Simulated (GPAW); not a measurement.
# AlAs: what the settings do to the optical spectrum, part 2 of 2

Settings are changed, step by step, from a base run on AlAs.

GPAW 26.7.0; DFT, LDA, plane-wave PAW (GPAW data sets), scalar-relativistic, RPA, optical limit.

So far, electronic dielectric constant ε∞, mean over x, y and z (by symmetry where fewer were run): step 4 (dielectric function, RPA) 8.96.

**7. Another setting tried (continued)**

The Im ε has structure finer than the step of the table below, so its rows give means over 0.5 eV, whole bins alone (the curve runs from 0 to 19.9 eV). Peaks (eV: height): sound run 2.94: 9.14, 4.16: 29.7, 4.79: 17.5; this run 4.11: 37.3, 4.75: 20.6.

The runs together. Table of Im ε by photon energy; means over each step:

| photon energy (eV) | sound run | this run |
| --- | --- | --- |
| 0.5 | 0.0498 | 0.0597 |
| 1.0 | 0.117 | 0.139 |
| 1.5 | 0.292 | 0.337 |
| 2.0 | 0.810 | 0.912 |
| 2.5 | 2.31 | 2.70 |
| 3.0 | 6.83 | 8.14 |
| 3.5 | 10.7 | 13.6 |
| 4.0 | 20.5 | 26.9 |
| 4.5 | 15.5 | 18.3 |
| 5.0 | 13.5 | 14.8 |
| 5.5 | 9.24 | 10.3 |
| 6.0 | 6.43 | 7.49 |
| 6.5 | 6.13 | 6.20 |
| 7.0 | 4.18 | 4.16 |
| 7.5 | 3.47 | 3.44 |
| 8.0 | 2.47 | 2.42 |
| 8.5 | 2.55 | 2.34 |
| 9.0 | 1.82 | 1.61 |
| 9.5 | 1.84 | 1.57 |
| 10.0 | 1.34 | 1.06 |
| 10.5 | 1.22 | 0.913 |
| 11.0 | 0.848 | 0.653 |
| 11.5 | 0.781 | 0.601 |
| 12.0 | 0.559 | 0.432 |
| 12.5 | 0.511 | 0.430 |
| 13.0 | 0.400 | 0.363 |
| 13.5 | 0.380 | 0.353 |
| 14.0 | 0.364 | 0.333 |
| 14.5 | 0.290 | 0.271 |
| 15.0 | 0.310 | 0.318 |
| 15.5 | 0.332 | 0.279 |
| 16.0 | 0.306 | 0.232 |
| 16.5 | 0.236 | 0.177 |
| 17.0 | 0.234 | 0.185 |
| 17.5 | 0.217 | 0.173 |
| 18.0 | 0.209 | 0.207 |
| 18.5 | 0.233 | 0.163 |
| 19.0 | 0.199 | 0.133 |
| 19.5 | 0.163 | 0.116 |

**8. Scissors of 2 eV**

The gap is opened by hand; the transitions move up and the static response falls.

Input file df.py:

```python
from gpaw.response.df import DielectricFunction

df = DielectricFunction('full.gpw', frequencies={'type': 'nonlinear', 'domega0': 0.03, 'omega2': 8},
                        ecut=80,
                        eta=0.1,
                        nbands=28,
                        eshift=2,
                        txt='df.txt')
for direction in ['x']:
    df.get_dielectric_function(xc='RPA', direction=direction, filename=f'df_{direction}.csv')
```

Run with:

```console
$ OMP_NUM_THREADS=1 python df.py
```

Numbers of over 12 decimals in the logs are rounded to 6 here.

Output:

```text
Using integrator: PointIntegrator
NonLinearFrequencyDescriptor(from 0.000 to 47.973 eV, 460 points)
Nonperiodic BCs:  [False False False]
Using integrator: PointIntegrator
NonLinearFrequencyDescriptor(from 0.000 to 47.973 eV, 460 points)
Nonperiodic BCs:  [False False False]

Calculating chi0 body with:
    Ground state adapter containing:
    Number of spins: 1
    Number of kpoints: 1728
    Number of irreducible kpoints: 72
    Number of completely occupied states: 4
    Number of partially occupied states: 4

    Linear response parametrization:
    q_c: [0.0, 0.0, 0.0]
[...]
Calculating chi0 optical extensions with:
    Ground state adapter containing:
    Number of spins: 1
    Number of kpoints: 1728
    Number of irreducible kpoints: 72
    Number of completely occupied states: 4
    Number of partially occupied states: 4

    Linear response parametrization:
    Number of frequency points: 460
    Planewave cutoff: 80.0
    Number of bands: 28
    Number of planewaves: 65
    Broadening (eta): 0.1
Integrating chi0 head and wings.

Symmetries of q_c:
    Direct symmetries (Uq -> q): 24
    Indirect symmetries (TUq -> q): 24
In total 48 allowed symmetries.

72 groups of equivalent kpoints. 95.833333% reduction.

Integral kind: spectral function wings
```

The job ended after 6.4 s (1 thread of Arm Neoverse V2, shared host; peak memory 0.28 GiB).

Numbers from this step:

```
electronic dielectric constant ε∞, mean over x, y and z (by symmetry where fewer were run) : 6.578
main peak of Im epsilon, first axis                                                        : 6.165 eV
```

The Im ε has structure finer than the step of the table below, so its rows give means over 0.5 eV, whole bins alone (the curve runs from 0 to 19.9 eV). Peaks (eV: height): base run 2.94: 9.14, 4.16: 29.7, 4.79: 17.5; scissors of 2 eV 4.93: 9.10, 6.18: 29.7, 6.76: 17.4.

The runs together. The Im ε by photon energy; means over each step:

| photon energy (eV) | base run | scissors of 2 eV |
| --- | --- | --- |
| 0.5 | 0.0498 | 0.0137 |
| 1.0 | 0.117 | 0.0286 |
| 1.5 | 0.292 | 0.0463 |
| 2.0 | 0.810 | 0.0693 |
| 2.5 | 2.31 | 0.102 |
| 3.0 | 6.83 | 0.158 |
| 3.5 | 10.7 | 0.328 |
| 4.0 | 20.5 | 0.841 |
| 4.5 | 15.5 | 2.36 |
| 5.0 | 13.5 | 6.91 |
| 5.5 | 9.24 | 10.8 |
| 6.0 | 6.43 | 20.6 |
| 6.5 | 6.13 | 15.8 |
| 7.0 | 4.18 | 13.7 |
| 7.5 | 3.47 | 9.41 |
| 8.0 | 2.47 | 6.57 |
| 8.5 | 2.55 | 6.28 |
| 9.0 | 1.82 | 4.31 |
| 9.5 | 1.84 | 3.59 |
| 10.0 | 1.34 | 2.55 |
| 10.5 | 1.22 | 2.64 |
| 11.0 | 0.848 | 1.89 |
| 11.5 | 0.781 | 1.91 |
| 12.0 | 0.559 | 1.40 |
| 12.5 | 0.511 | 1.27 |
| 13.0 | 0.400 | 0.890 |
| 13.5 | 0.380 | 0.820 |
| 14.0 | 0.364 | 0.589 |
| 14.5 | 0.290 | 0.537 |
| 15.0 | 0.310 | 0.422 |
| 15.5 | 0.332 | 0.400 |
| 16.0 | 0.306 | 0.385 |
| 16.5 | 0.236 | 0.306 |
| 17.0 | 0.234 | 0.327 |
| 17.5 | 0.217 | 0.351 |
| 18.0 | 0.209 | 0.325 |
| 18.5 | 0.233 | 0.253 |
| 19.0 | 0.199 | 0.249 |
| 19.5 | 0.163 | 0.232 |

ε∞ goes from 8.96 to 6.58 and the main peak goes from 4.16 to 6.17 eV, at about the same cost with the bands' step included (this step alone took 6.4 s, against 5.9 s).

**9. Cost and result**

Missteps, static runs and runs along another axis are left out of this table.

Times include the step that made the bands; memory is that of the last step alone.

Times are for 1 thread of Arm Neoverse V2, shared host. The series side by side:

| no. | run | electronic dielectric constant ε∞, mean over x, y and z (by symmetry where fewer were run) | time | memory (GiB) |
| --- | --- | --- | --- | --- |
| 1 | dielectric function, RPA | 8.958 | 55 s | 0.28 |
| 2 | ALDA kernel | 9.550 | 56 s | 0.7 |
| 3 | broadening, 0.02 eV (k not converged) | 8.963 | 55 s | 0.28 |
| 4 | scissors of 2 eV | 6.578 | 55 s | 0.28 |

**10. Summary of results**

* electronic dielectric constant ε∞, mean over x, y and z (by symmetry where fewer were run) (RPA): 8.96
* main peak of Im epsilon, first axis: 4.16 eV
* centre of weight of the strongest loss peak in the window, first axis: 15.6 eV

ε∞, missteps apart, moves most in “scissors of 2 eV” (-27 %) and “ALDA kernel” (+7 %). It changes by under 1 % in “broadening, 0.02 eV”. On the mesh the gap is 1.34 eV and the least direct gap 1.87 eV, so on this mesh the band edges lie at different points. Across the runs of step 9 the electronic dielectric constant ε∞, mean over x, y and z (by symmetry where fewer were run) runs from 6.58 (scissors of 2 eV) to 9.55 (ALDA kernel). In the base spectrum excitons and phonon-assisted transitions are missing; LDA gaps are as a rule too small, which pulls the onset down and ε∞ up. The sum runs over mesh points, so small or evenly spaced maxima can still be ripples of the mesh.

[Machine, clock and banner lines and Python warnings are left out of the logs.]

[Logs are printed without paths, hosts, clocks, repeated set-up lines and the standing remarks that a program may print on its own settings, such as how far it seeks lower states.]

[Hosts, paths, dates, database ids (printed as entryN), source tags and the programs' standing remarks are cut or masked in the printed files.]
